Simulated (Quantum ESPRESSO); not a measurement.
# Monolayer T-TiS2: surface electronic structure, part 2 of 5

Aim: the bands that angle-resolved photoemission would see on monolayer T-TiS2, and the vacuum level.

Quantum ESPRESSO 7.5; DFT, PBEsol, plane waves, ultrasoft GBRV pseudopotentials, scalar-relativistic.

So far. Step 2 (Projected DOS and spectra): The DOS rests on a finite mesh, so a small value at the Fermi level is uncertain. At the Fermi level the DOS is 0.52 states/eV a cell, and on the broadened curves Ti 3d holds 47 % of the total there.

## Step 3: Relaxation

System of this step: TiS2. The cell holds 3 atoms: 2 S and 1 Ti. Cell: a = 3.412 Å, b = 3.412 Å, c = 17.848 Å, α = 90.0°, β = 90.0°, γ = 120.0°. It derives from TiS2. How the cell was made: sheets cut from a layered crystal; 1 sheet. Regions: L1, 1 atom (1 S); L2, 1 atom (1 Ti); L3, 1 atom (1 S). Vacuum lies along c.

Levels and vacuum steps follow bond lengths, so the atoms are relaxed first. A dispersion term is on.

The input, relax.in:

```
&control
  calculation = 'relax'
  prefix = 'pes'
  outdir = './tmp'
  pseudo_dir = './pp'
  tprnfor = .true.
  nstep = 45
  forc_conv_thr = 0.00117
/
&system
  ibrav = 0
  nat = 3
  ntyp = 2
  ecutwfc = 40.0
  ecutrho = 200.0
  occupations = 'smearing'
  nbnd = 20
  smearing = 'fd'
  degauss = 0.00147
  vdw_corr = 'dft-d3'
  dftd3_version = 4
/
&electrons
  conv_thr = 1.8e-08
  mixing_beta = 0.3
  electron_maxstep = 120
  mixing_mode = 'local-TF'
/
&ions
/
ATOMIC_SPECIES
S 32.0600 s_pbesol_v1.4.uspp.F.UPF
Ti 47.8670 ti_pbesol_v1.4.uspp.F.UPF
CELL_PARAMETERS angstrom
 3.412000000 0.000000000 0.000000000
 -1.706000000 2.954878678 0.000000000
 0.000000000 0.000000000 17.847500000
ATOMIC_POSITIONS crystal
S 0.333333333 0.666666667 0.579773077
Ti 0.000000000 0.000000000 0.500000000
S 0.666666667 0.333333333 0.420226923
K_POINTS automatic
6 6 1 0 0 0
```

The run is started by

```bash
> OMP_NUM_THREADS=1 mpirun -n 4 pw.x -nk 4 -in relax.in > relax.out
```

The program printed:

```text
[banner, memory and clock lines left out]
Program PWSCF v.7.5 starts

          URL

     Message from routine setup:
     using ibrav=0 with symmetry is DISCOURAGED, use correct ibrav instead

     G-vector sticks info

     bravais-lattice index     =            0
     lattice parameter (alat)  =       6.4477  a.u.
     unit-cell volume          =    1214.2907 (a.u.)^3
     number of atoms/cell      =            3
     number of atomic types    =            2
     number of electrons       =        24.00
     number of Kohn-Sham states=           20
     kinetic-energy cutoff     =      40.0000  Ry
     charge density cutoff     =     200.0000  Ry
     scf convergence threshold =      1.8E-08
     mixing beta               =       0.3000
     number of iterations used =            8  local-TF  mixing
     energy convergence thresh.=      1.0E-04
     force convergence thresh. =      1.2E-03
     Exchange-correlation= SLA  PW   PSX  PSC
                           (   1   4  10   8   0   0   0)
     nstep                     =           45

     celldm(1)=   6.447746  celldm(2)=   0.000000  celldm(3)=   0.000000
     celldm(4)=   0.000000  celldm(5)=   0.000000  celldm(6)=   0.000000

     crystal axes: (cart. coord. in units of alat)
               a(1) = (   1.000000   0.000000   0.000000 )
               a(2) = (  -0.500000   0.866025   0.000000 )
               a(3) = (   0.000000   0.000000   5.230803 )

     reciprocal axes: (cart. coord. in units 2 pi/alat)
               b(1) = (  1.000000  0.577350 -0.000000 )
               b(2) = (  0.000000  1.154701  0.000000 )
               b(3) = (  0.000000 -0.000000  0.191175 )

     PseudoPot. # 1 for S  read from file:
     ./pp/s_pbesol_v1.4.uspp.F.UPF
     Pseudo is Ultrasoft + core correction, Zval =  6.0
     Generated by new atomic code, or converted to UPF format
     Using radial grid of  907 points,  6 beta functions with:
                l(1) =   0
                l(2) =   0
                l(3) =   1
                l(4) =   1
                l(5) =   2
                l(6) =   2
     Q(r) pseudized with  8 coefficients,  rinner =    1.300   1.300   1.300
                                                       1.300   1.300

     PseudoPot. # 2 for Ti read from file:
     ./pp/ti_pbesol_v1.4.uspp.F.UPF
     Pseudo is Ultrasoft + core correction, Zval = 12.0
     Generated by new atomic code, or converted to UPF format
     Using radial grid of  851 points,  6 beta functions with:
                l(1) =   0
                l(2) =   0
                l(3) =   1
                l(4) =   1
                l(5) =   2
                l(6) =   2
     Q(r) pseudized with  6 coefficients,  rinner =    1.000   1.000   1.000
                                                       1.000   1.000

     atomic species   valence    mass     pseudopotential
     S                 6.00    32.06000     S ( 1.00)
     Ti               12.00    47.86700     Ti( 1.00)

     12 Sym. Ops., with inversion, found

   Cartesian axes

     site n.     atom                  positions (alat units)
         1        S      tau(   1) = (  -0.0000000   0.5773503   3.0326788  )
         2        Ti     tau(   2) = (   0.0000000   0.0000000   2.6154015  )
         3        S      tau(   3) = (   0.5000000   0.2886751   2.1981243  )

     DFT-D3 Dispersion Correction (3-body terms):
       Reference C6 values for interpolation:

         atom   Coordination number   C6
         S          0.000           268.01
         S          0.995           261.99
         S          1.990           251.62
         Ti         0.000          2723.84
         Ti         1.830           604.00
         Ti         3.868           643.18

       Values used:

         atom   Coordination number  R0_AB[au]  C6      C8
         S          3.286            3.128    251.62  12327.25
         Ti         7.861            3.557    643.18  76289.64
         S          3.286            3.128    251.62  12327.25

         Molecular C6 ( Ry / a.u.^6 ) =      3232.09

     number of k points=     7  Fermi-Dirac smearing, width (Ry)=  0.0015
                       cart. coord. in units 2pi/alat
        k(    1) = (   0.0000000   0.0000000   0.0000000), wk =   0.0555556
        k(    2) = (   0.0000000   0.1924501   0.0000000), wk =   0.3333333
        k(    3) = (   0.0000000   0.3849002   0.0000000), wk =   0.3333333
        k(    4) = (   0.0000000  -0.5773503   0.0000000), wk =   0.1666667
        k(    5) = (   0.1666667   0.2886751   0.0000000), wk =   0.3333333
        k(    6) = (   0.1666667   0.4811252   0.0000000), wk =   0.6666667
        k(    7) = (   0.3333333   0.5773503   0.0000000), wk =   0.1111111

     Dense  grid:    58081 G-vectors     FFT dimensions: (  30,  30, 160)

     Smooth grid:    41385 G-vectors     FFT dimensions: (  25,  25, 135)

     Check: negative core charge=   -0.000001

     Initial potential from superposition of free atoms

     starting charge      22.9999, renormalised to      24.0000

     negative rho (up, down):  3.981E-03 0.000E+00
     Starting wfcs are   18 randomized atomic wfcs +    2 random wfcs

     per-process dynamical memory:    48.7 Mb

     Self-consistent Calculation

     iteration #  1     ecut=    40.00 Ry     beta= 0.30
     Davidson diagonalization with overlap
     ethr =  1.00E-02,  avg # of iterations =  5.7

     Threshold (ethr) on eigenvalues was too large:
     Diagonalizing with lowered threshold

     Davidson diagonalization with overlap
     ethr =  8.42E-04,  avg # of iterations =  2.4

     negative rho (up, down):  2.896E-03 0.000E+00

     total energy              =    -167.54447970 Ry
     estimated scf accuracy    <       0.23042294 Ry

     iteration #  2     ecut=    40.00 Ry     beta= 0.30
     Davidson diagonalization with overlap
     ethr =  9.60E-04,  avg # of iterations =  1.9

     negative rho (up, down):  1.675E-03 0.000E+00

     total energy              =    -167.48711238 Ry
     estimated scf accuracy    <       0.15331913 Ry

     iteration #  3     ecut=    40.00 Ry     beta= 0.30
     Davidson diagonalization with overlap
     ethr =  6.39E-04,  avg # of iterations =  3.1

     negative rho (up, down):  1.546E-03 0.000E+00

     total energy              =    -167.50094242 Ry
     estimated scf accuracy    <       0.04338577 Ry

     iteration #  4     ecut=    40.00 Ry     beta= 0.30
     Davidson diagonalization with overlap
     ethr =  1.81E-04,  avg # of iterations =  3.9

     negative rho (up, down):  1.453E-03 0.000E+00

     total energy              =    -167.50056571 Ry
[...]
k = 0.1667 0.4811 0.0000 (  5157 PWs)   bands (ev):

[...]
k = 0.3333 0.5774 0.0000 (  5172 PWs)   bands (ev):

[...]
1.7875   6.1650   6.8009   6.8009

     the Fermi energy is    -1.4529 ev

!    total energy              =    -167.50190937 Ry
[...]
smearing contrib. (-TS)   =      -0.00022074 Ry
     internal energy E=F+TS    =    -167.50168863 Ry

     The total energy is F=E-TS. E is the sum of the following terms:
     one-electron contribution =    -743.98521444 Ry
     hartree contribution      =     371.79728746 Ry
     xc contribution           =     -34.54332706 Ry
     ewald contribution        =     239.27434314 Ry
     DFT-D3 Dispersion         =      -0.04477773 Ry

     convergence has been achieved in  12 iterations

[...]
Forces acting on atoms (cartesian axes, Ry/au):

     atom    1 type  1   force =     0.00000000    0.00000000   -0.00232409
     atom    2 type  2   force =     0.00000000    0.00000000    0.00000000
     atom    3 type  1   force =     0.00000000    0.00000000    0.00232409

     Total force =     0.003287     Total SCF correction =     0.000028
     Energy error            =      2.0E-04 Ry
     Gradient error          =      2.3E-03 Ry/Bohr

     number of scf cycles    =   4
     number of bfgs steps    =   3

     energy             old  =    -167.5017077564 Ry
     energy             new  =    -167.5019093733 Ry

     CASE: energy            _new < energy            _old

     new trust radius        =       0.0104473600 bohr
     new conv_thr            =       0.0000000004 Ry

ATOMIC_POSITIONS (crystal)
S                0.3333333330        0.6666666670        0.5780225403
Ti               0.0000000000        0.0000000000        0.5000000000
S                0.6666666670        0.3333333330        0.4219774597

     XML data file
     NEW-OLD atomic charge density approx. for the potential

     Check: negative core charge=   -0.000001

[...]
per-process dynamical memory:    52.8 Mb

     Self-consistent Calculation

[...]
Threshold (ethr) on eigenvalues was too large:
     Diagonalizing with lowered threshold

[...]
total energy              =    -167.50193300 Ry
[...]
iteration #  3     ecut=    40.00 Ry     beta= 0.30
     Davidson diagonalization with overlap
     ethr =  2.46E-08,  avg # of iterations =  1.4

[...]
total energy              =    -167.50193278 Ry
     estimated scf accuracy    <       0.00000137 Ry

     iteration #  4     ecut=    40.00 Ry     beta= 0.30
     Davidson diagonalization with overlap
     ethr =  5.70E-09,  avg # of iterations =  2.3

     negative rho (up, down):  3.907E-03 0.000E+00

     total energy              =    -167.50193303 Ry
     estimated scf accuracy    <       0.00000008 Ry

     iteration #  5     ecut=    40.00 Ry     beta= 0.30
     Davidson diagonalization with overlap
     ethr =  3.26E-10,  avg # of iterations =  3.7

     negative rho (up, down):  3.908E-03 0.000E+00

     total energy              =    -167.50193304 Ry
     estimated scf accuracy    <       0.00000003 Ry

     iteration #  6     ecut=    40.00 Ry     beta= 0.30
     Davidson diagonalization with overlap
     ethr =  1.26E-10,  avg # of iterations =  2.0

     negative rho (up, down):  3.911E-03 0.000E+00

     total energy              =    -167.50193303 Ry
     estimated scf accuracy    <       0.00000001 Ry

     iteration #  7     ecut=    40.00 Ry     beta= 0.30
     Davidson diagonalization with overlap
     ethr =  5.97E-11,  avg # of iterations =  1.0

     negative rho (up, down):  3.928E-03 0.000E+00

     total energy              =    -167.50193303 Ry
     estimated scf accuracy    <          9.6E-09 Ry

     iteration #  8     ecut=    40.00 Ry     beta= 0.30
     Davidson diagonalization with overlap
     ethr =  4.00E-11,  avg # of iterations =  2.0

     negative rho (up, down):  3.933E-03 0.000E+00

     total energy              =    -167.50193302 Ry
     estimated scf accuracy    <          1.6E-09 Ry

     iteration #  9     ecut=    40.00 Ry     beta= 0.30
     Davidson diagonalization with overlap
     ethr =  6.62E-12,  avg # of iterations =  1.4

     negative rho (up, down):  3.941E-03 0.000E+00

     total energy              =    -167.50193302 Ry
     estimated scf accuracy    <          9.2E-10 Ry

     iteration # 10     ecut=    40.00 Ry     beta= 0.30
     Davidson diagonalization with overlap
     ethr =  3.82E-12,  avg # of iterations =  2.0

     negative rho (up, down):  3.943E-03 0.000E+00

     End of self-consistent calculation

          k = 0.0000 0.0000 0.0000 (  5227 PWs)   bands (ev):

[...]
2.2639   3.4051   3.8274   4.3403

          k = 0.0000 0.1925 0.0000 (  5221 PWs)   bands (ev):

[...]
2.0574   3.9071   4.3029   4.9100

          k = 0.0000 0.3849 0.0000 (  5195 PWs)   bands (ev):

[...]
2.0968   4.8487   5.3738   5.8694

          k = 0.0000-0.5774 0.0000 (  5154 PWs)   bands (ev):

   -58.9093 -35.3425 -35.2456 -35.2387 -13.5723 -13.3599  -6.7964  -5.5797
    -4.3344  -4.2765  -3.3892  -2.9363  -1.4173  -0.0360   0.3347   2.2283
     2.6184   4.7034   5.0411   6.3961

          k = 0.1667 0.2887 0.0000 (  5217 PWs)   bands (ev):

   -58.9140 -35.2860 -35.2560 -35.2336 -14.2229 -13.5312  -5.5605  -5.2629
    -4.7555  -4.0632  -3.5490  -2.4999  -0.7239  -0.1811   0.3243   1.4144
     1.9209   4.8341   5.1225   5.7981

          k = 0.1667 0.4811 0.0000 (  5157 PWs)   bands (ev):

   -58.9094 -35.3250 -35.2565 -35.2455 -13.5705 -13.3788  -6.2859  -5.6362
    -4.4926  -4.2769  -3.9428  -3.3013  -0.7300   0.0146   0.2104   1.5660
     2.4184   5.5255   6.1569   6.5734

          k = 0.3333 0.5774 0.0000 (  5172 PWs)   bands (ev):

   -58.9078 -35.3009 -35.3009 -35.2425 -13.3275 -13.3275  -5.7441  -5.7441
    -5.5886  -4.1270  -3.8718  -3.8718  -0.4541   0.1331   0.1331   1.7977
     1.7977   6.1836   6.8206   6.8206

     the Fermi energy is    -1.4504 ev

!    total energy              =    -167.50193302 Ry
     estimated scf accuracy    <          3.5E-10 Ry
     smearing contrib. (-TS)   =      -0.00019898 Ry
     internal energy E=F+TS    =    -167.50173404 Ry

     The total energy is F=E-TS. E is the sum of the following terms:
     one-electron contribution =    -745.08104712 Ry
     hartree contribution      =     372.34583953 Ry
     xc contribution           =     -34.54991333 Ry
     ewald contribution        =     239.82820031 Ry
     DFT-D3 Dispersion         =      -0.04481343 Ry

     convergence has been achieved in  10 iterations

     negative rho (up, down):  3.943E-03 0.000E+00

     Forces acting on atoms (cartesian axes, Ry/au):

     atom    1 type  1   force =     0.00000000    0.00000000    0.00006707
     atom    2 type  2   force =     0.00000000   -0.00000000    0.00000000
     atom    3 type  1   force =     0.00000000    0.00000000   -0.00006707

     Total force =     0.000095     Total SCF correction =     0.000051
     SCF correction compared to forces is large: reduce conv_thr to get better values
     Energy error            =      2.4E-05 Ry
     Gradient error          =      6.7E-05 Ry/Bohr

     bfgs converged in   5 scf cycles and   4 bfgs steps
     (criteria: energy <  1.0E-04 Ry, force <  1.2E-03 Ry/Bohr)

     End of BFGS Geometry Optimization

     Final energy             =    -167.5019330192 Ry

     File ./tmp/pes.bfgs deleted, as requested
Begin final coordinates

ATOMIC_POSITIONS (crystal)
S                0.3333333330        0.6666666670        0.5780225403
Ti               0.0000000000        0.0000000000        0.5000000000
S                0.6666666670        0.3333333330        0.4219774597
End final coordinates

     XML data file, charge density, pseudopotentials, collected wavefunctions

                                        0.00s GPU  (     429 calls)
```

Wall time 2 min (4 MPI ranks of AMD EPYC (Zen 3), shared host).

Step by step:

```csv
step,energy less that of the first step (eV),largest force (eV/Å)
1,0.0000,0.3332
2,-0.0041,0.2619
3,-0.0074,0.1820
4,-0.0102,0.0598
5,-0.0105,0.0017
```

The atoms that moved most (Å):

```csv
atom,dx,dy,dz,length
S1,0.000,0.000,-0.031,0.031
S3,0.000,0.000,0.031,0.031
```

Final coordinates:

```xyz
3
Lattice="3.4120 0.0000 0.0000 -1.7060 2.9549 0.0000 0.0000 0.0000 17.8475" Properties=species:S:1:pos:R:3
S     0.0000    1.9699   10.3163
Ti    0.0000    0.0000    8.9238
S     1.7060    0.9850    7.5312
```

A gap read on the k-mesh alone can miss the band edges.

Numbers from this step:

- free energy: -2278.9799 eV
- Fermi energy: -1.450 eV
- gap on the k-mesh: 0.05597 eV

The relaxation ends 3.5 meV an atom lower, with a largest force of 0.0017 eV/Å.

(Continued in part 3 of 5.)

[Logs are printed without paths, hosts, clocks, repeated set-up lines and the standing remarks that a program may print on its own settings, such as how far it seeks lower states.]

[Hosts, paths, dates, database ids (printed as entryN), source tags and the programs' standing remarks are cut or masked in the printed files.]

[Maps of the electrostatic potential energy from the unnamed code leave out the sawtooth potential of an applied field or a dipole correction, so their vacuum need not be flat; work functions include it.]
